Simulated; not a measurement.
# TlCl (Pm-3m): converging a phonon calculation, part 2 of 3

How do the frequencies of TlCl (Pm-3m) move with q mesh, k mesh and cutoff?

DFT LDA, scalar-relativistic, plane waves, PAW; PAW set soft_1.

So far, highest frequency on the path or at a solved wavevector (cm⁻¹): 177 in steps 3, 4 and 6. The relaxed cell has a = 3.694 Å (conventional setting).

The database entry behind the starting cell differs from later determinations by our own check (0.1 to 0.3 % short, probably kX units), so it need not match the best structure at ambient conditions.

## (7) Side by side

Times are for 4 threads of Arm Neoverse V2, shared host. The runs compared:

```csv
no.,q mesh,k-mesh,mean frequency (cm⁻¹),zero-point energy per atom (meV),lowest frequency on the path (cm⁻¹),time,memory (GiB)
1,2×2×2,12×12×12,77.7,14.46,0,38 s,0.75
2,3×3×3,12×12×12,77.8,14.47,0,89 s,1.5
3,6×6×6,12×12×12,77.9,14.48,0,10 min,2.5
```

The phonon density of states has structure finer than the step of the table below, so its rows give means over 5 cm⁻¹, whole bins alone (the curve runs from 1 to 177 cm⁻¹). Peaks (cm⁻¹: height): 2×2×2, 12×12×12 21.0: 0.102, 43.0: 0.0893, 55.0: 0.0648, 105.0: 0.104, 133.0: 0.0377; 3×3×3, 12×12×12 21.0: 0.102, 41.0: 0.0869, 49.0: 0.0706, 59.0: 0.0597, 91.0: 0.101, 133.0: 0.0448, 169.0: 0.0334; 6×6×6, 12×12×12 21.0: 0.103, 43.0: 0.0797, 59.0: 0.0702, 91.0: 0.0983, 133.0: 0.0462.

The runs together. Table of phonon density of states by wavenumber; means over each step; values in 1/cm⁻¹/cell:

```csv
wavenumber (cm⁻¹),"2×2×2, 12×12×12","3×3×3, 12×12×12","6×6×6, 12×12×12"
5,3.0e-4,6.3e-4,3.4e-4
10,0.00185,0.00317,0.00222
15,0.0214,0.0220,0.0202
20,0.0802,0.0785,0.0776
25,0.0646,0.0652,0.0655
30,0.0558,0.0561,0.0574
35,0.0583,0.0580,0.0593
40,0.0703,0.0731,0.0673
45,0.0665,0.0571,0.0662
50,0.0528,0.0544,0.0540
55,0.0590,0.0507,0.0585
60,0.0373,0.0476,0.0482
65,0.0202,0.0221,0.0161
70,0.0129,0.0146,0.0109
75,0.00611,0.00913,0.00857
80,0.00703,0.0114,0.0115
85,0.0120,0.0204,0.0182
90,0.0306,0.0723,0.0650
95,0.0648,0.0658,0.0680
100,0.0754,0.0528,0.0504
105,0.0872,0.0469,0.0459
110,0.0499,0.0353,0.0377
115,0.0305,0.0285,0.0298
120,0.0249,0.0246,0.0257
125,0.0244,0.0251,0.0271
130,0.0316,0.0328,0.0361
135,0.0334,0.0355,0.0374
140,0.0238,0.0253,0.0278
145,0.0188,0.0204,0.0220
150,0.0150,0.0157,0.0159
155,0.0148,0.0127,0.0156
160,0.0160,0.0138,0.0161
165,0.0179,0.0170,0.0171
170,0.0115,0.0247,0.0154
```

The runs together, line C_V. The C_V by temperature; values in J/mol-atom/K:

```csv
temperature (K),"2×2×2, 12×12×12","3×3×3, 12×12×12","6×6×6, 12×12×12"
0,0,0,0
50,16.5,16.6,16.5
100,22.0,22.0,22.0
150,23.5,23.5,23.5
200,24.1,24.1,24.1
250,24.4,24.4,24.4
300,24.6,24.6,24.6
350,24.7,24.7,24.7
400,24.7,24.7,24.7
450,24.8,24.8,24.8
500,24.8,24.8,24.8
550,24.8,24.8,24.8
600,24.8,24.8,24.8
650,24.9,24.9,24.9
700,24.9,24.9,24.9
750,24.9,24.9,24.9
800,24.9,24.9,24.9
850,24.9,24.9,24.9
900,24.9,24.9,24.9
950,24.9,24.9,24.9
1000,24.9,24.9,24.9
```

## (8) Another k mesh, k-mesh 4×4×4, q mesh 2×2×2

The k mesh is changed to 4×4×4 on a small fixed q mesh, to find the coarsest that serves.

Contents of input.yaml:

```yaml
crystal:
  lattice:
    - [3.6939285302, 0.0, 0.0]
    - [0.0, 3.6939285302, 0.0]
    - [0.0, 0.0, 3.6939285302]
  atoms:
    - { symbol: Tl, position: [0.0, 0.0, 0.0] }
    - { symbol: Cl, position: [0.5, 0.5, 0.5] }
kpoints:
  mp_grid: { grid: [4, 4, 4] }
hamiltonian:
  xc: lda
  pseudopotentials: { kind: paw, paw: { folder: soft_1 }, xc_functional: pbe }
scf:
  occupations: { method: fixed }
output:
  eigenvalues: true
phonons:
  method: dfpt
  dielectric: true
  rigid_motions: translations
  qmesh: [2, 2, 2]
  temperatures: { t_max: 1000, t_step: 50 }
  qpath:
    path:
      - [[0.0, 0.0, 0.0], [0.0, 0.5, 0.0], [0.5, 0.5, 0.0], [0.0, 0.0, 0.0], [0.5, 0.5, 0.5], [0.0, 0.5, 0.0]]
      - [[0.5, 0.5, 0.5], [0.5, 0.5, 0.0]]
    npoints: 10
```

On the command line:

```console
> dft run input.yaml --threads 4 --pin off --max-ram 10240MiB --backend cpu --events-out ev --progress --plain --runs-dir out
```

Numbers of over 12 decimals in the logs are rounded to 6 here.

The program printed:

```text
[...]
Crystal: 2 atoms, lattice volume = 50.404 Å³
Basis set: ecut = 420 eV, 1021 PW (Γ), exchange–correlation on 50×50×50 points (8 copies of the dense FFT grid, shifted against one another)
Bands: 14, of which v1, the nominal top of the filled ones, is band 10 counted from 1 (9 counted from 0)
Symmetry: 48 space group operations
k-points: 18 of 64 (irreducible under 8 space group operations, time reversal used)
[...]
SCF iter   1: F=—  HF=-12194.705983 eV  |F-HF|=—  |Δ(HF+E_count)|=         —  Δρ=4.40e-2  dr2=1.88e0  ethr=3.10e-3  ⟨swp⟩=4.3  Hψ=1206  notcnv=0  defer=28
[...]
SCF iter   8: F=-12194.049602 eV  HF=-12194.049602 eV  |F-HF|=7.28e-12  |Δ(HF+E_count)|=  1.38e-10  Δρ=1.29e-7  dr2=7.16e-12  ethr=1.00e-12  ⟨swp⟩=9.4  Hψ=1769  notcnv=0
SCF 1 converged in 8 iterations: F = -12194.049602 eV  dr2 = 7.16e-12
[...]
DFPT response loops at Γ: preconditioner auto → none (the input reference at scf.mixing.eps_inf says where Resta's filter doesn't serve); β = 0.50; Broyden in place of MSR1
── the response to a field inside a basis, on 8×8×8 k-points: an SCF that follows is theirs, and a resumed run solves both again ──
Bands: 11, of which v1, the nominal top of the filled ones, is band 10 counted from 1 (9 counted from 0)
k-points: 20
[...]
Eigensolver: Dense (20 Hₖ)
SCF iter   1: F=—  HF=-12194.062477 eV  |F-HF|=—  |Δ(HF+E_count)|=         —  Δρ=4.41e-4  dr2=1.93e-4  ethr=1.00e-1
[...]
SCF iter   4: F=-12194.062417 eV  HF=-12194.062417 eV  |F-HF|=3.39e-8  |Δ(HF+E_count)|=   5.80e-8  Δρ=1.13e-5  dr2=5.71e-8  ethr=7.32e-9
SCF 1 converged in 4 iterations: F = -12194.062417 eV  dr2 = 5.71e-8
[...]
WARN: field response: ε∞ stands inside a basis, on 8×8×8 points; the force constants stand on the 4×4×4 k-mesh, whose period is 8.30 times the interband length at k = (0.0000, 0.0000, -0.5000), direct gap 1.568 eV, under 14: take them and everything formed from them as unconverged, and compare with a denser kpoints.mp_grid
[...]
SCF converged after 8 iterations
Free energy (F): -12194.049602 eV
[...]
Internal energy: -12194.049602 eV  (E = F + TS)
E sigma→0 (E₀):  -12194.049602 eV
Fermi energy:    6.635555 eV
[...]
--- Band table (eV; the first three rows and the last of 18) ---
  k-point 0: bands = [... 6 lower, 1.6228, 4.5659, 4.5659, 4.5659, 13.9109, 13.9109, 14.7041, 14.7041]
  k-point 1: bands = [... 6 lower, 0.8991, 4.8429, 4.8429, 5.2648, 10.9424, 13.8026, 13.8026, 14.2221]
  k-point 2: bands = [... 6 lower, 0.3051, 5.1472, 5.1472, 6.6356, 8.2034, 12.9647, 12.9647, 14.6745]
  k-point 17: bands = [... 6 lower, 4.0476, 4.0476, 4.0476, 4.4164, 8.4812, 8.4812, 8.4812, 19.8617]
--- Phonons (Γ-DFPT): 2 representative perturbations + reference, on 18 of 64 k-points (Σ response iterations 6) ---
  k mesh reduced under 8 symmetry operations, with k and −k counted as one. Each operation leaves every solved perturbation unchanged. A smaller set is not considered because the run solves the response to a homogeneous field
  ASR residual: 1.220e-4 → 0.000e0 eV/Å²; symmetrization residual: 5.739e-7 eV/Å²
  ASR residual per site (eV/Å²): 1.22e-4 3.34e-5
  Γ frequencies (cm⁻¹): 0.00 0.00 0.00 57.55 57.55 57.55
  ε∞ (high-frequency dielectric tensor):
        6.330464    -0.000000     0.000000
       -0.000000     6.330464     0.000000
        0.000000     0.000000     6.330464
  ε⁰ (static dielectric tensor: ions relaxed, cell fixed):
       52.355296     0.000000    -0.000000
        0.000000    52.355296     0.000000
       -0.000000     0.000000    52.355296
  ε⁰ − ε∞ (ionic part):
       46.024831     0.000000    -0.000000
        0.000000    46.024831     0.000000
       -0.000000     0.000000    46.024831
  softest optical mode at Γ: 57.55 cm⁻¹; the repairs (sum rule, projections) moved no ω² at Γ by more than (0.53 cm⁻¹)²
  Born effective charges Z* (e; rows j = field, columns β = displacement):
    site 0:
         2.17178   -0.00000    0.00000
         0.00000    2.17178   -0.00000
         0.00000    0.00000    2.17178
    site 1:
        -2.17178    0.00000    0.00000
        -0.00000   -2.17178    0.00000
         0.00000   -0.00000   -2.17178
  Z* charge neutrality: 1.275e-3 e pre-enforcement
  solved inside a basis spanned on kpoints, on 8×8×8 k-points transformed towards the longest dipole: ε∞ is read to err by 2.2e-2, Z* by 1.6e-2 e (field_mesh: kpoints solves on kpoints); Z* is corrected for what the basis lacks
  optical modes at Γ without the LO–TO term, one row a degenerate level:
      ω (cm⁻¹)  modes    IR ((D/Å)²/amu)
         57.55      3            10.8059
  optical modes at Γ + LO–TO along q̂ = [1.0000, 0.0000, 0.0000]:
      ω (cm⁻¹)  modes    IR ((D/Å)²/amu)
         57.55      2             7.2040
        165.49      1             3.6020
  optical modes at Γ + LO–TO along q̂ = [0.0000, 1.0000, 0.0000]:
      ω (cm⁻¹)  modes    IR ((D/Å)²/amu)
         57.55      2             7.2040
        165.49      1             3.6020
  optical modes at Γ + LO–TO along q̂ = [0.0000, 0.0000, 1.0000]:
      ω (cm⁻¹)  modes    IR ((D/Å)²/amu)
         57.55      2             7.2040
        165.49      1             3.6020
--- Phonons (arbitrary-q DFPT): 4 irreducible q on the 2×2×2 mesh ---
[...]
interpolated dispersion: 63 rows × 6 modes
[...]
```

Elapsed: 8 s, on 4 threads of Arm Neoverse V2, shared host; peak memory 0.33 GiB.

The run finished; it serves as a test, and its numbers are not taken as the result.

## (9) Another k mesh, k-mesh 6×6×6, q mesh 2×2×2

The k mesh is changed to 6×6×6 on a small fixed q mesh, to find the coarsest that serves.

input.yaml: that of step 8 with these lines changed.

```diff
@@ -9,3 +9,3 @@
 kpoints:
-  mp_grid: { grid: [4, 4, 4] }
+  mp_grid: { grid: [6, 6, 6] }
 hamiltonian:
```

The program printed:

```text
[...]
Crystal: 2 atoms, lattice volume = 50.404 Å³
Basis set: ecut = 420 eV, 1021 PW (Γ), exchange–correlation on 50×50×50 points (8 copies of the dense FFT grid, shifted against one another)
Bands: 14, of which v1, the nominal top of the filled ones, is band 10 counted from 1 (9 counted from 0)
Symmetry: 48 space group operations
k-points: 40 of 216 (irreducible under 8 space group operations, time reversal used)
[...]
SCF iter   1: F=—  HF=-12194.735185 eV  |F-HF|=—  |Δ(HF+E_count)|=         —  Δρ=4.47e-2  dr2=1.96e0  ethr=3.10e-3  ⟨swp⟩=4.1  Hψ=2694  notcnv=0  defer=56
[...]
SCF iter   8: F=-12194.062627 eV  HF=-12194.062627 eV  |F-HF|=1.82e-11  |Δ(HF+E_count)|=  6.91e-10  Δρ=1.82e-7  dr2=3.00e-11  ethr=1.00e-12  ⟨swp⟩=9.6  Hψ=4111  notcnv=0
SCF 1 converged in 8 iterations: F = -12194.062627 eV  dr2 = 3.00e-11
[...]
Bands: 11, of which v1, the nominal top of the filled ones, is band 10 counted from 1 (9 counted from 0)
k-points: 20
[...]
Eigensolver: Dense (20 Hₖ)
SCF iter   1: F=—  HF=-12194.062486 eV  |F-HF|=—  |Δ(HF+E_count)|=         —  Δρ=8.05e-5  dr2=1.59e-6  ethr=1.00e-1
[...]
SCF iter   3: F=-12194.062486 eV  HF=-12194.062486 eV  |F-HF|=1.45e-8  |Δ(HF+E_count)|=   3.17e-8  Δρ=2.04e-5  dr2=5.03e-8  ethr=1.19e-9
SCF 1 converged in 3 iterations: F = -12194.062486 eV  dr2 = 5.03e-8
[...]
SCF converged after 8 iterations
Free energy (F): -12194.062627 eV
[...]
Internal energy: -12194.062627 eV  (E = F + TS)
E sigma→0 (E₀):  -12194.062627 eV
Fermi energy:    6.627292 eV
[...]
--- Band table (eV; the first three rows and the last of 40) ---
  k-point 0: bands = [... 6 lower, 1.6230, 4.5540, 4.5540, 4.5540, 13.9079, 13.9079, 14.7034, 14.7034]
  k-point 1: bands = [... 6 lower, 1.2385, 4.6894, 4.6894, 4.8857, 12.2034, 14.0522, 14.2438, 14.2438]
  k-point 2: bands = [... 6 lower, 0.5881, 4.9783, 4.9783, 5.7365, 9.7296, 13.3768, 13.3768, 14.4179]
  k-point 39: bands = [... 6 lower, 4.0364, 4.0364, 4.0364, 4.4195, 8.4819, 8.4819, 8.4819, 19.8560]
[...]
ASR residual: 3.097e-5 → 0.000e0 eV/Å²; symmetrization residual: 2.980e-6 eV/Å²
  ASR residual per site (eV/Å²): 3.10e-5 2.04e-6
  Γ frequencies (cm⁻¹): 0.00 0.00 0.00 63.50 63.50 63.50
  ε∞ (high-frequency dielectric tensor):
        6.330419     0.000000     0.000000
        0.000000     6.330419     0.000000
        0.000000     0.000000     6.330419
  ε⁰ (static dielectric tensor: ions relaxed, cell fixed):
       44.127173     0.000000    -0.000000
        0.000000    44.127173    -0.000000
       -0.000000    -0.000000    44.127173
  ε⁰ − ε∞ (ionic part):
       37.796755     0.000000    -0.000000
        0.000000    37.796755    -0.000000
       -0.000000    -0.000000    37.796755
[...]
Born effective charges Z* (e; rows j = field, columns β = displacement):
    site 0:
         2.17185    0.00000    0.00000
         0.00000    2.17185    0.00000
         0.00000   -0.00000    2.17185
    site 1:
        -2.17185   -0.00000    0.00000
        -0.00000   -2.17185    0.00000
         0.00000    0.00000   -2.17185
  Z* charge neutrality: 1.279e-3 e pre-enforcement
[...]
optical modes at Γ without the LO–TO term, one row a degenerate level:
      ω (cm⁻¹)  modes    IR ((D/Å)²/amu)
         63.50      3            10.8066
  optical modes at Γ + LO–TO along q̂ = [1.0000, 0.0000, 0.0000]:
      ω (cm⁻¹)  modes    IR ((D/Å)²/amu)
         63.50      2             7.2044
        167.66      1             3.6022
  optical modes at Γ + LO–TO along q̂ = [0.0000, 1.0000, 0.0000]:
      ω (cm⁻¹)  modes    IR ((D/Å)²/amu)
         63.50      2             7.2044
        167.66      1             3.6022
  optical modes at Γ + LO–TO along q̂ = [0.0000, 0.0000, 1.0000]:
      ω (cm⁻¹)  modes    IR ((D/Å)²/amu)
         63.50      2             7.2044
        167.66      1             3.6022
--- Phonons (arbitrary-q DFPT): 4 irreducible q on the 2×2×2 mesh ---
[...]
interpolated dispersion: 63 rows × 6 modes
[...]
```

Run time: 12 s. Hardware: 4 threads; peak memory 0.38 GiB.

The run finished; it serves as a test, and its numbers are not taken as the result.

## (10) Another k mesh, k-mesh 8×8×8, q mesh 2×2×2

The k mesh is changed to 8×8×8 on a small fixed q mesh, to find the coarsest that serves.

input.yaml: that of step 9 with these lines changed.

```diff
@@ -9,3 +9,3 @@
 kpoints:
-  mp_grid: { grid: [6, 6, 6] }
+  mp_grid: { grid: [8, 8, 8] }
 hamiltonian:
```

The program printed:

```text
[...]
Crystal: 2 atoms, lattice volume = 50.404 Å³
Basis set: ecut = 420 eV, 1021 PW (Γ), exchange–correlation on 50×50×50 points (8 copies of the dense FFT grid, shifted against one another)
Bands: 14, of which v1, the nominal top of the filled ones, is band 10 counted from 1 (9 counted from 0)
Symmetry: 48 space group operations
k-points: 75 of 512 (irreducible under 8 space group operations, time reversal used)
[...]
optical modes at Γ + LO–TO along q̂ = [0.0000, 1.0000, 0.0000]:
      ω (cm⁻¹)  modes    IR ((D/Å)²/amu)
         64.04      2             7.2032
        167.86      1             3.6016
  optical modes at Γ + LO–TO along q̂ = [0.0000, 0.0000, 1.0000]:
      ω (cm⁻¹)  modes    IR ((D/Å)²/amu)
         64.04      2             7.2032
        167.86      1             3.6016
--- Phonons (arbitrary-q DFPT): 4 irreducible q on the 2×2×2 mesh ---
[...]
interpolated dispersion: 63 rows × 6 modes
[...]
[key lines of the parts left out:]
SCF converged after 8 iterations
Free energy (F): -12194.063455 eV
Fermi energy:    6.626605 eV
```

Elapsed: 20 s, on 4 threads; peak memory 0.46 GiB; 76 s of CPU time.

The highest optical mode at the zone centre (no LO-TO term) is 64.0 cm⁻¹, -0.1 cm⁻¹ against the base run.

The log warns of the k mesh: “the force constants stand on the 8×8×8 k-mesh, whose period is 10.37 times the interband length at k = (0.0000, 0.0000, -0.5000), direct gap 1.576 eV, under 14: take them and everything formed from them as unconverged”.

## (11) Another k mesh, q mesh 2×2×2

The k mesh is changed to 12×12×12 on a small fixed q mesh, to find the coarsest that serves.

input.yaml: that of step 10 with these lines changed.

```diff
@@ -9,3 +9,3 @@
 kpoints:
-  mp_grid: { grid: [8, 8, 8] }
+  mp_grid: { grid: [12, 12, 12] }
 hamiltonian:
```

The program printed:

```text
[...]
Crystal: 2 atoms, lattice volume = 50.404 Å³
Basis set: ecut = 420 eV, 1021 PW (Γ), exchange–correlation on 50×50×50 points (8 copies of the dense FFT grid, shifted against one another)
Bands: 14, of which v1, the nominal top of the filled ones, is band 10 counted from 1 (9 counted from 0)
Symmetry: 48 space group operations
k-points: 196 of 1728 (irreducible under 8 space group operations, time reversal used)
[...]
optical modes at Γ + LO–TO along q̂ = [0.0000, 1.0000, 0.0000]:
      ω (cm⁻¹)  modes    IR ((D/Å)²/amu)
         64.13      2             7.2069
        167.93      1             3.6034
  optical modes at Γ + LO–TO along q̂ = [0.0000, 0.0000, 1.0000]:
      ω (cm⁻¹)  modes    IR ((D/Å)²/amu)
         64.13      2             7.2069
        167.93      1             3.6034
--- Phonons (arbitrary-q DFPT): 4 irreducible q on the 2×2×2 mesh ---
[...]
interpolated dispersion: 63 rows × 6 modes
[...]
[key lines of the parts left out:]
SCF converged after 8 iterations
Free energy (F): -12194.063582 eV
Fermi energy:    6.626473 eV
```

It took 47 s on 4 threads; peak memory 0.84 GiB.

Frequencies (cm⁻¹) solved at each irreducible wavevector; negative means imaginary. Frequencies by wavevector, by row:

```csv
q in reciprocal lattice units,star,mode 1,mode 2,mode 3,mode 4,mode 5,mode 6
0 0 0,1,0,0,0,64.1,64.1,64.1
0 0 -0.5,3,20.8,20.8,74.4,104.7,104.7,176.6
0 -0.5 -0.5,3,12.9,42.7,42.7,86.1,98.7,98.7
-0.5 -0.5 -0.5,1,48.2,48.2,48.2,149.1,149.1,149.1
```

The highest optical mode at the zone centre (no LO-TO term) is 64.1 cm⁻¹, +0.0 cm⁻¹ against the base run.

The log warns of the k mesh: “the force constants stand on the 12×12×12 k-mesh, whose period is 12.96 times the interband length at k = (0.0000, 0.0000, -0.5000), direct gap 1.576 eV, under 14: take them and everything formed from them as unconverged”.

## (12) Another k mesh, k-mesh 18×18×18, q mesh 2×2×2

The k mesh is changed to 18×18×18 on a small fixed q mesh, to find the coarsest that serves.

input.yaml: that of step 11 with these lines changed.

```diff
@@ -9,3 +9,3 @@
 kpoints:
-  mp_grid: { grid: [12, 12, 12] }
+  mp_grid: { grid: [18, 18, 18] }
 hamiltonian:
```

The program printed:

```text
[...]
Crystal: 2 atoms, lattice volume = 50.404 Å³
Basis set: ecut = 420 eV, 1021 PW (Γ), exchange–correlation on 50×50×50 points (8 copies of the dense FFT grid, shifted against one another)
Bands: 14, of which v1, the nominal top of the filled ones, is band 10 counted from 1 (9 counted from 0)
Symmetry: 48 space group operations
k-points: 550 of 5832 (irreducible under 8 space group operations, time reversal used)
[...]
optical modes at Γ + LO–TO along q̂ = [0.0000, 1.0000, 0.0000]:
      ω (cm⁻¹)  modes    IR ((D/Å)²/amu)
         64.13      2             7.2031
        167.87      1             3.6016
  optical modes at Γ + LO–TO along q̂ = [0.0000, 0.0000, 1.0000]:
      ω (cm⁻¹)  modes    IR ((D/Å)²/amu)
         64.13      2             7.2031
        167.87      1             3.6016
--- Phonons (arbitrary-q DFPT): 4 irreducible q on the 2×2×2 mesh ---
[...]
interpolated dispersion: 63 rows × 6 modes
[...]
[key lines of the parts left out:]
SCF converged after 8 iterations
Free energy (F): -12194.063587 eV
Fermi energy:    6.626463 eV
```

The job ended after 2.2 min (4 threads; peak memory 1.9 GiB).

The highest optical mode at the zone centre (no LO-TO term) is 64.1 cm⁻¹, +0.0 cm⁻¹ against the base run.

## (13) Comparing the runs

Times are for 4 threads of Arm Neoverse V2, shared host. Results by setting:

```csv
no.,k-mesh,lowest mode on the q mesh (acoustic modes at Γ apart) (cm⁻¹),highest frequency on the path or at a solved wavevector (cm⁻¹),time,memory (GiB)
1,8×8×8,12.91,176.6,20 s,0.46
2,12×12×12,12.95,176.6,47 s,0.84
3,18×18×18,12.95,176.6,2.2 min,1.9
```

The runs together. Table of phonon density of states by wavenumber; read off at these points; values in 1/cm⁻¹/cell:

```csv
wavenumber (cm⁻¹),8×8×8,12×12×12,18×18×18
1.0,1.0e-5,1.0e-5,1.0e-5
7.0,5.4e-4,5.4e-4,5.4e-4
13.0,0.00475,0.00465,0.00464
19.0,0.0810,0.0809,0.0808
21.0,0.102,0.102,0.102
25.0,0.0614,0.0614,0.0614
31.0,0.0541,0.0540,0.0540
37.0,0.0621,0.0618,0.0618
43.0,0.0901,0.0893,0.0893
49.0,0.0587,0.0592,0.0593
55.0,0.0647,0.0648,0.0648
61.0,0.0296,0.0297,0.0297
67.0,0.0168,0.0168,0.0168
73.0,0.00827,0.00825,0.00824
79.0,0.00635,0.00633,0.00633
85.0,0.0110,0.0109,0.0109
93.0,0.0551,0.0549,0.0548
99.0,0.0805,0.0804,0.0804
105.0,0.104,0.104,0.104
111.0,0.0414,0.0416,0.0417
117.0,0.0269,0.0269,0.0269
123.0,0.0236,0.0236,0.0236
129.0,0.0280,0.0279,0.0279
135.0,0.0348,0.0350,0.0350
141.0,0.0221,0.0222,0.0222
147.0,0.0171,0.0172,0.0172
153.0,0.0145,0.0146,0.0146
159.0,0.0159,0.0159,0.0160
165.0,0.0182,0.0181,0.0182
171.0,0.00835,0.00842,0.00836
177.0,7.0e-5,6.0e-5,6.0e-5
```

The runs together, line C_V. The C_V, 8×8×8 = 12×12×12 = 18×18×18 by temperature:

```csv
temperature (K),"C_V, 8×8×8 = 12×12×12 = 18×18×18 (J/mol-atom/K)"
0,0
50,16.5
100,22.0
150,23.5
200,24.1
250,24.4
300,24.6
350,24.7
400,24.7
450,24.8
500,24.8
550,24.8
600,24.8
650,24.9
700,24.9
750,24.9
800,24.9
850,24.9
900,24.9
950,24.9
1000,24.9
```

[end of part 2 of 3]

[Logs are printed without paths, hosts, clocks, repeated set-up lines and the standing remarks that a program may print on its own settings, such as how far it seeks lower states.]

[Hosts, paths, dates, database ids (printed as entryN), source tags and the programs' standing remarks are cut or masked in the printed files.]
